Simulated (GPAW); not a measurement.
Two runs for the N K edge of atom 3 in Nb2N (P-3m1). Run A: GPAW, LDA, excited-electron core hole (neutral cell), 9-atom cell with 5.5 Å between holes, 5×5×5 k points, dipole transitions, Gaussian full width 0.9 eV up to 4 eV, rising linearly to 3.5 eV at 25 eV. Run B differs in one choice.

Energy from the lowest empty level; intensity scaled to a mean of 1 over the first 20 eV:

| E (eV) | A | B |
| --- | --- | --- |
| -2.00 | 0.00 | 0.00 |
| -1.25 | 0.00 | 0.00 |
| -0.50 | 0.16 | 0.19 |
| 0.25 | 1.66 | 1.86 |
| 1.00 | 2.62 | 2.82 |
| 1.75 | 2.32 | 2.20 |
| 2.50 | 1.57 | 1.60 |
| 3.25 | 1.59 | 1.86 |
| 4.00 | 1.75 | 1.73 |
| 4.75 | 1.53 | 1.10 |
| 5.50 | 0.94 | 0.66 |
| 6.25 | 0.61 | 0.71 |
| 7.00 | 0.65 | 0.72 |
| 7.75 | 0.69 | 0.75 |
| 8.50 | 0.73 | 0.84 |
| 9.25 | 0.78 | 1.02 |
| 10.00 | 0.93 | 0.99 |
| 10.75 | 0.93 | 0.84 |
| 11.50 | 0.81 | 0.81 |
| 12.25 | 0.77 | 0.83 |
| 13.00 | 0.81 | 0.74 |
| 13.75 | 0.78 | 0.65 |
| 14.50 | 0.70 | 0.63 |
| 15.25 | 0.66 | 0.62 |
| 16.00 | 0.65 | 0.55 |
| 16.75 | 0.59 | 0.46 |
| 17.50 | 0.50 | 0.42 |
| 18.25 | 0.43 | 0.45 |
| 19.00 | 0.44 | 0.52 |
| 19.75 | 0.50 | 0.60 |
| 20.50 | 0.57 | 0.66 |
| 21.25 | 0.63 | 0.70 |
| 22.00 | 0.68 | 0.72 |
| 22.75 | 0.71 | 0.73 |
| 23.50 | 0.71 | 0.75 |
| 24.25 | 0.72 | 0.78 |
| 25.00 | 0.73 | 0.81 |
| 25.75 | 0.75 | 0.83 |
| 26.50 | 0.78 | 0.81 |
| 27.25 | 0.80 | 0.78 |
| 28.00 | 0.79 | 0.73 |
| 28.75 | 0.77 | 0.69 |
| 29.50 | 0.73 | 0.68 |
| 30.25 | 0.69 | 0.70 |
| 31.00 | 0.68 | 0.74 |
| 31.75 | 0.69 | 0.78 |

What was changed?
a) the plane-wave cutoff
b) the volume of the cell
c) the broadening
d) the k mesh of the spectrum

(b): run B changes the volume scale from 1 to 1.09. The scaled spectrum changes by 13 % r.m.s. The highest intensity below 16 eV goes from 1.2 eV (2.66) to 1.0 eV (2.82). Other settings could leave a like mark; this is the one that was changed.

What the underlying runs cost (GPAW, LDA, Nb2N, cutoff 500 eV), all on 2 MPI ranks of Arm Neoverse V2, shared host:

| run | atoms | k-mesh | spectrum's k-mesh | empty bands | core hole | wall time |
| --- | --- | --- | --- | --- | --- | --- |
| SCF | 3 | 9×9×5 | – | – | – | 23 s |
| core-level spectrum | 9 | 4×4×4 | 5×5×5 | 108 | XCH | 7.7 min |
| core-level spectrum | 9 | 4×4×4 | 5×5×5 | 115 | XCH | 8.1 min |

[Hosts, paths, dates, database ids (printed as entryN), source tags and the programs' standing remarks are cut or masked in the printed files.]

[Lists of maxima count a maximum above −3 eV only where it reaches 4 % of the highest in the window and stands out from its surroundings by 2 % of it (1.5 % where it reaches 55 %); shoulders and weaker maxima are passed over, and of the rest the first, up to two pre-edge ones and the few strongest are named.]
